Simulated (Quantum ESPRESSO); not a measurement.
# Band extrema and thermoelectric coefficients of SrZrO3, part 6 of 7

How do electrons and holes move in SrZrO3? Find the band edges, their curvature and the transport coefficients against doping.

Quantum ESPRESSO 7.5; DFT PBEsol, scalar-relativistic, plane waves, GBRV ultrasoft pseudopotentials.

So far, gap on the ground-state mesh (eV): step 2 (a first look on a coarse mesh) 3.23; step 3 (relaxing the structure) 3.26. The relaxed cell has a = 5.740, c = 4.169 Å (conventional setting).

### 7. Effective masses

Central differences along 13 directions give the curvature at each extremum. Two step lengths are used, which the caption names.

Contents of bands.in:

```
 &control
  verbosity = 'high'
    calculation='bands',
    prefix='x',
    outdir='./tmp',
    pseudo_dir='./pseudo',
 /
 &system
  nbnd = 56
    ibrav=0,
    nat=10,
    ntyp=3,
    ecutwfc=45.0,
    ecutrho=270.0,
    occupations='fixed',
 /
 &electrons
  diago_full_acc = .true.
  diago_thr_init = 1.0d-9
    conv_thr=1.0d-12,
    mixing_beta=0.7,
    electron_maxstep=100,
 /
ATOMIC_SPECIES
 Sr     87.6200  Sr.upf
 Zr     91.2240  Zr.upf
 O      15.9990  O.upf
CELL_PARAMETERS angstrom
     5.740226570    0.000000000    0.000000000
     0.000000000    5.740226570    0.000000000
     0.000000000    0.000000000    4.168854279
ATOMIC_POSITIONS crystal
 Sr     0.000000000   0.500000000   0.000000000
 Sr     0.500000000   0.000000000   0.000000000
 Zr     0.500000000   0.500000000   0.500000000
 Zr     0.000000000   0.000000000   0.500000000
 O      0.500000000   0.500000000   0.000000000
 O      0.000000000   0.000000000   0.000000000
 O      0.808613053   0.691386947   0.500000000
 O      0.191386947   0.308613053   0.500000000
 O      0.308613053   0.808613053   0.500000000
 O      0.691386947   0.191386947   0.500000000
K_POINTS crystal
 159
   0.000000000  0.000000000  0.000000000 1
   0.007308683  0.000000000  0.000000000 1
   0.000000000  0.007308683  0.000000000 1
   0.000000000  0.000000000  0.005307950 1
   0.005168020  0.005168020  0.000000000 1
   0.005168020 -0.005168020  0.000000000 1
   0.005168020  0.000000000  0.003753288 1
   0.005168020  0.000000000 -0.003753288 1
      [... 151 more points cut here ...]
```

Command:

```
$ OMP_NUM_THREADS=1 mpirun -n 4 pw.x -nk 4 -in bands.in > bands.out
```

What it wrote:

```text
[banner, memory and clock lines left out]
Program PWSCF v.7.5

     Atomic positions and unit cell read from directory:
     ./tmp/x.save/

     Message from routine setup:
     using ibrav=0 with symmetry is DISCOURAGED, use correct ibrav instead

     G-vector sticks info

     bravais-lattice index     =            0
     lattice parameter (alat)  =      10.8475  a.u.
     unit-cell volume          =     926.9822 (a.u.)^3
     number of atoms/cell      =           10
     number of atomic types    =            3
     number of electrons       =        80.00
     number of Kohn-Sham states=           56
     kinetic-energy cutoff     =      45.0000  Ry
     charge density cutoff     =     270.0000  Ry
     Exchange-correlation= SLA  PW   PSX  PSC
                           (   1   4  10   8   0   0   0)

     celldm(1)=  10.847456  celldm(2)=   0.000000  celldm(3)=   0.000000
     celldm(4)=   0.000000  celldm(5)=   0.000000  celldm(6)=   0.000000

     crystal axes: (cart. coord. in units of alat)
               a(1) = (   1.000000   0.000000   0.000000 )
               a(2) = (   0.000000   1.000000   0.000000 )
               a(3) = (   0.000000   0.000000   0.726253 )

     reciprocal axes: (cart. coord. in units 2 pi/alat)
               b(1) = (  1.000000  0.000000  0.000000 )
               b(2) = (  0.000000  1.000000  0.000000 )
               b(3) = (  0.000000  0.000000  1.376931 )

     PseudoPot. # 1 for Sr read from file:
     ./pseudo/Sr.upf
     Pseudo is Ultrasoft + core correction, Zval = 10.0
     Using radial grid of  883 points,  6 beta functions with:
                l(1) =   0
                l(2) =   0
                l(3) =   1
                l(4) =   1
                l(5) =   2
                l(6) =   2
     Q(r) pseudized with  6 coefficients,  rinner =    1.400   1.400   1.400
                                                       1.400   1.400

     PseudoPot. # 2 for Zr read from file:
     ./pseudo/Zr.upf
     Pseudo is Ultrasoft + core correction, Zval = 12.0
     Using radial grid of  887 points,  6 beta functions with:
                l(1) =   0
                l(2) =   0
                l(3) =   1
                l(4) =   1
                l(5) =   2
                l(6) =   2
     Q(r) pseudized with  6 coefficients,  rinner =    1.200   1.200   1.200
                                                       1.200   1.200

     PseudoPot. # 3 for O  read from file:
     ./pseudo/O.upf
     Pseudo is Ultrasoft + core correction, Zval =  6.0
     Using radial grid of  737 points,  5 beta functions with:
                l(1) =   0
                l(2) =   0
                l(3) =   1
                l(4) =   1
                l(5) =   2
     Q(r) pseudized with  8 coefficients,  rinner =    0.900   0.900   0.900
                                                       0.900   0.900

     atomic species   valence    mass     pseudopotential
     Sr               10.00    87.62000     Sr( 1.00)
     Zr               12.00    91.22400     Zr( 1.00)
     O                 6.00    15.99900     O ( 1.00)

     16 Sym. Ops., with inversion, found ( 8 have fractional translation)

   Cartesian axes

     site n.     atom                  positions (alat units)
         1        Sr     tau(   1) = (   0.0000000   0.5000000   0.0000000  )
         2        Sr     tau(   2) = (   0.5000000   0.0000000   0.0000000  )
         3        Zr     tau(   3) = (   0.5000000   0.5000000   0.3631263  )
         4        Zr     tau(   4) = (   0.0000000   0.0000000   0.3631263  )
         5        O      tau(   5) = (   0.5000000   0.5000000   0.0000000  )
         6        O      tau(   6) = (   0.0000000   0.0000000   0.0000000  )
         7        O      tau(   7) = (   0.8086131   0.6913869   0.3631263  )
         8        O      tau(   8) = (   0.1913869   0.3086131   0.3631263  )
         9        O      tau(   9) = (   0.3086131   0.8086131   0.3631263  )
        10        O      tau(  10) = (   0.6913869   0.1913869   0.3631263  )

   Crystallographic axes

     site n.     atom                  positions (cryst. coord.)
         1        Sr     tau(   1) = (  0.0000000  0.5000000  0.0000000  )
         2        Sr     tau(   2) = (  0.5000000  0.0000000  0.0000000  )
         3        Zr     tau(   3) = (  0.5000000  0.5000000  0.5000000  )
         4        Zr     tau(   4) = (  0.0000000  0.0000000  0.5000000  )
         5        O      tau(   5) = (  0.5000000  0.5000000  0.0000000  )
         6        O      tau(   6) = (  0.0000000  0.0000000  0.0000000  )
         7        O      tau(   7) = (  0.8086131  0.6913869  0.5000000  )
         8        O      tau(   8) = (  0.1913869  0.3086131  0.5000000  )
         9        O      tau(   9) = (  0.3086131  0.8086131  0.5000000  )
        10        O      tau(  10) = (  0.6913869  0.1913869  0.5000000  )

     number of k points=   159
                       cart. coord. in units 2pi/alat
        k(    1) = (   0.0000000   0.0000000   0.0000000), wk =   0.0125786
        k(    2) = (   0.0073087   0.0000000   0.0000000), wk =   0.0125786
        k(    3) = (   0.0000000   0.0073087   0.0000000), wk =   0.0125786
        k(    4) = (   0.0000000   0.0000000   0.0073087), wk =   0.0125786
        k(    5) = (   0.0051680   0.0051680   0.0000000), wk =   0.0125786
        k(    6) = (   0.0051680  -0.0051680   0.0000000), wk =   0.0125786
        [...]

                       cryst. coord.
        k(    1) = (   0.0000000   0.0000000   0.0000000), wk =   0.0125786
        k(    2) = (   0.0073087   0.0000000   0.0000000), wk =   0.0125786
        k(    3) = (   0.0000000   0.0073087   0.0000000), wk =   0.0125786
        k(    4) = (   0.0000000   0.0000000   0.0053079), wk =   0.0125786
        k(    5) = (   0.0051680   0.0051680   0.0000000), wk =   0.0125786
        k(    6) = (   0.0051680  -0.0051680   0.0000000), wk =   0.0125786
        [...]

     Dense  grid:    69441 G-vectors     FFT dimensions: (  60,  60,  45)

     Smooth grid:    37805 G-vectors     FFT dimensions: (  48,  48,  36)

     Dynamical RAM for                 wfc:       4.04 MB

     Dynamical RAM for     wfc (w. buffer):       4.04 MB

     Dynamical RAM for           str. fact:       3.18 MB

     Dynamical RAM for           local pot:       0.00 MB

     Dynamical RAM for          nlocal pot:      10.81 MB

     Dynamical RAM for                qrad:       3.96 MB

     Dynamical RAM for          rho,v,vnew:       6.89 MB

     Dynamical RAM for           G-vectors:       4.26 MB

     Dynamical RAM for          h,s,v(r/c):       0.57 MB

     Dynamical RAM for          <psi|beta>:       0.13 MB

     Dynamical RAM for                 psi:       8.07 MB

     Dynamical RAM for                hpsi:       8.07 MB

     Dynamical RAM for                spsi:       8.07 MB

     Dynamical RAM for      wfcinit/wfcrot:       8.15 MB

     Dynamical RAM for           addusdens:      51.65 MB

     Check: negative core charge=   -0.000003

     The potential is recalculated from file :
     ./tmp/x.save/charge-density

     negative rho (up, down):  2.643E-01 0.000E+00
     Starting wfcs are   76 randomized atomic wfcs

     Band Structure Calculation
     Davidson diagonalization with overlap

     Computing kpt #:     1  of    40 on this pool

     Computing kpt #:     2  of    40 on this pool

     Computing kpt #:     3  of    40 on this pool

     Computing kpt #:     4  of    40 on this pool

     Computing kpt #:     5  of    40 on this pool

     Computing kpt #:     6  of    40 on this pool

     Computing kpt #:     7  of    40 on this pool

     Computing kpt #:     8  of    40 on this pool

     Computing kpt #:     9  of    40 on this pool

     Computing kpt #:    10  of    40 on this pool

     Computing kpt #:    11  of    40 on this pool

     Computing kpt #:    12  of    40 on this pool

     Computing kpt #:    13  of    40 on this pool

     Computing kpt #:    14  of    40 on this pool

     Computing kpt #:    15  of    40 on this pool

     Computing kpt #:    16  of    40 on this pool

[...]
Computing kpt #:    33  of    40 on this pool

     Computing kpt #:    34  of    40 on this pool

     Computing kpt #:    35  of    40 on this pool

     Computing kpt #:    36  of    40 on this pool

     Computing kpt #:    37  of    40 on this pool

     Computing kpt #:    38  of    40 on this pool

     Computing kpt #:    39  of    40 on this pool

     Computing kpt #:    40  of    40 on this pool

     ethr =  1.00E-09,  avg # of iterations = 31.0

     End of band structure calculation

          k = 0.0000 0.0000 0.0000 (  4789 PWs)   bands (ev):

   -37.4743 -37.4651 -23.2526 -23.2285 -15.9661 -15.9661 -15.7257 -15.7075
   -15.6823 -15.6823  -7.1362  -6.9146  -6.7721  -6.7119  -6.2845  -6.2845
    -5.3929  -5.3929  -5.2562  -5.2000  -4.5915  -4.5915   5.2367   5.5411
     5.8541   6.7827   6.7827   7.5383   7.5383   7.6251   7.9241   7.9241
     8.4514   8.4760   8.5175   8.5175   8.5794   8.9938   9.1186   9.1186
    12.5171  12.5171  13.1438  14.1248  14.3491  14.9687  14.9687  15.2818
    16.0354  16.3452  17.2407  17.6346  17.8787  18.1933  18.1933  18.2980

          k = 0.0073 0.0000 0.0000 (  4781 PWs)   bands (ev):

   -37.4743 -37.4651 -23.2526 -23.2285 -15.9661 -15.9661 -15.7257 -15.7075
   -15.6823 -15.6823  -7.1362  -6.9147  -6.7720  -6.7118  -6.2845  -6.2843
    -5.3929  -5.3929  -5.2562  -5.2000  -4.5916  -4.5916   5.2369   5.5414
     5.8544   6.7828   6.7828   7.5380   7.5382   7.6250   7.9240   7.9240
     8.4511   8.4761   8.5135   8.5174   8.5832   8.9937   9.1179   9.1182
    12.5175  12.5175  13.1444  14.1255  14.3495  14.9685  14.9685  15.2821
    16.0357  16.3454  17.2408  17.6345  17.8788  18.1927  18.1930  18.2980

          k = 0.0000 0.0073 0.0000 (  4781 PWs)   bands (ev):

   -37.4743 -37.4651 -23.2526 -23.2285 -15.9661 -15.9661 -15.7257 -15.7075
   -15.6823 -15.6823  -7.1362  -6.9147  -6.7720  -6.7118  -6.2845  -6.2843
[...]
k = 0.0000 0.0000 0.0073 (  4789 PWs)   bands (ev):

[...]
16.0357  16.3452  17.2417  17.6346  17.8784  18.1926  18.1926  18.2989

     [... levels at further points cut ...]
          k = 0.0158-0.0158-0.0158 (  4787 PWs)   bands (ev):

   -37.4743 -37.4651 -23.2525 -23.2286 -15.9661 -15.9654 -15.7261 -15.7079
   -15.6830 -15.6822  -7.1363  -6.9147  -6.7714  -6.7120  -6.2847  -6.2824
    -5.3926  -5.3921  -5.2548  -5.1995  -4.5932  -4.5926   5.2402   5.5441
     5.8568   6.7816   6.7819   7.5355   7.5387   7.6226   7.9237   7.9253
     8.4473   8.4717   8.4888   8.5148   8.6054   8.9885   9.1104   9.1165
    12.5214  12.5262  13.1496  14.1333  14.3541  14.9654  14.9701  15.2846
    16.0403  16.3473  17.2459  17.6338  17.8788  18.1848  18.1872  18.3013

     XML data file, pseudopotentials, collected wavefunctions
```

Elapsed: 2.4 min, on 4 MPI ranks of Arm Neoverse V1, shared host; peak memory 0.11 GiB; 9.7 min of CPU time.

This step gave:

```yaml
gap: 3.259 eV
least_direct_gap_at_the_extrema: 3.398 eV
```

Principal masses from central differences at 0.008 and 0.03 1/Å; none where several bands meet, where no mass tensor could be fitted or where the gap at the point is too small for a parabola; 0.04 and 0.08 1/Å away from Γ, extrapolated to zero step, since the plane-wave count jumps with k. Band extrema:

| band | point | k1 | k2 | k3 | valleys in the zone | degeneracy | E - E_VBM (eV) | direct gap there (eV) | m1 (m_e) | m2 (m_e) | m3 (m_e) | DOS mass of one valley (m_e) | conductivity mass (m_e) | non-parabolicity (1/eV) |
| --- | --- | --- | --- | --- | --- | --- | --- | --- | --- | --- | --- | --- | --- | --- |
| conduction | Γ | 0 | 0 | 0 | 1 | 2 | 3.259 | 3.398 | - | - | - | - | - | - |
| valence | Z | 0 | 0 | -0.5 | 1 | 2 | 0 | 4.19 | - | - | - | - | - | - |
| valence | Γ | 0 | 0 | 0 | 1 | 2 | -0.1397 | 3.398 | - | - | - | - | - | - |

Cartesian directions of the cell. Directional masses, by row:

| band | point | branch from the edge | offset from the edge (eV) | m along 100 (m_e) | m along 010 (m_e) | m along 001 (m_e) | m along 110 (m_e) | m along 101 (m_e) | m along 011 (m_e) | m along 111 (m_e) |
| --- | --- | --- | --- | --- | --- | --- | --- | --- | --- | --- |
| conduction | Γ | 1 | 0 | 0.708 | 0.708 | 0.356 | 2.11 | 0.473 | 0.473 | 0.799 |
| conduction | Γ | 2 | 0 | 0.599 | 0.599 | 0.356 | 0.384 | 0.447 | 0.447 | 0.374 |
| valence | Z | 1 | 0 | 3.18 | 3.18 | 0.771 | 5.34 | 1.24 | 1.24 | 1.79 |
| valence | Z | 2 | 0 | 1.22 | 1.22 | 0.771 | 1.06 | 0.944 | 0.944 | 0.94 |
| valence | Γ | 1 | 0 | 0.71 | 0.71 | 4.67 | 1.27 | 1.23 | 1.23 | 1.67 |
| valence | Γ | 2 | 0 | 0.355 | 0.355 | 4.67 | 0.29 | 0.652 | 0.652 | 0.425 |

The band alignment (eV, zero at the valence-band maximum):

|  | energy (eV) |
| --- | --- |
| conduction Γ | 3.26 |
| conduction Γ | 3.26 |
| valence Z | 0.00 |
| valence Z | 0.00 |
| valence Γ | -0.14 |
| valence Γ | -0.14 |

The refined gap is 3.259 eV, within a few meV of the value on the ground-state mesh.

(Part 6 of 7 ends here.)

[Launcher and loader lines and one remark on files are left out of these logs.]

[Logs are printed without paths, hosts, clocks, repeated set-up lines and the standing remarks that a program may print on its own settings, such as how far it seeks lower states.]

[Hosts, paths, dates, database ids (printed as entryN), source tags and the programs' standing remarks are cut or masked in the printed files.]
